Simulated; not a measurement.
Records of electronic-structure calculations.

```
Optical response of a layer of MnH2O2 (model structure)
1.0
     3.39032    0.00010    0.00000
     1.69525    2.93606    0.00000
     0.00000    0.00000   19.07000
Mn O H
1 2 2
Direct
  0.33330 0.33330 0.50000
  0.99997 0.99997 0.55601
  0.66663 0.66663 0.44399
  0.99997 0.99997 0.60671
  0.66663 0.66663 0.39329
# method: DFT, PBE+U, plane-wave PAW, default files, scalar-relativistic, independent-particle optical response without local fields (and 2 further levels or steps)
# program: unnamed code
# settings of one run: response mesh 12×12×1, line width 0.1 eV, cutoff 420 eV, Gaussian occupations, smearing width 0.02 eV, geometry relaxed, collinear spin, starting moments 4 0 0 0 0 μB
# cost: 3 runs, 93 s in all on 4 threads of Intel Xeon Platinum 8488C (Sapphire Rapids), shared host (the runs of this entry)
# notes: The run is spin-polarised, with a total moment of 5.00 μB a cell (absolute 5.00). Values taken over the cell’s volume include its vacuum. The program’s warnings: optics gap not shown off mesh. Excitons and phonon-assisted transitions are missing, and so are local fields. The magnetic state comes from one start and need not be the lowest.
# gap on the path: 1.54 eV
# static polarisability along x: 0.889 Å
# onset (0.5 % absorbance, or the direct gap if higher): 3.49 eV
# strongest absorbance peak: 13.2 eV
# peak absorbance: 7.80 %
```

[Logs are printed without paths, hosts, clocks, repeated set-up lines and the standing remarks that a program may print on its own settings, such as how far it seeks lower states.]

[Hosts, paths, dates, database ids (printed as entryN), source tags and the programs' standing remarks are cut or masked in the printed files.]
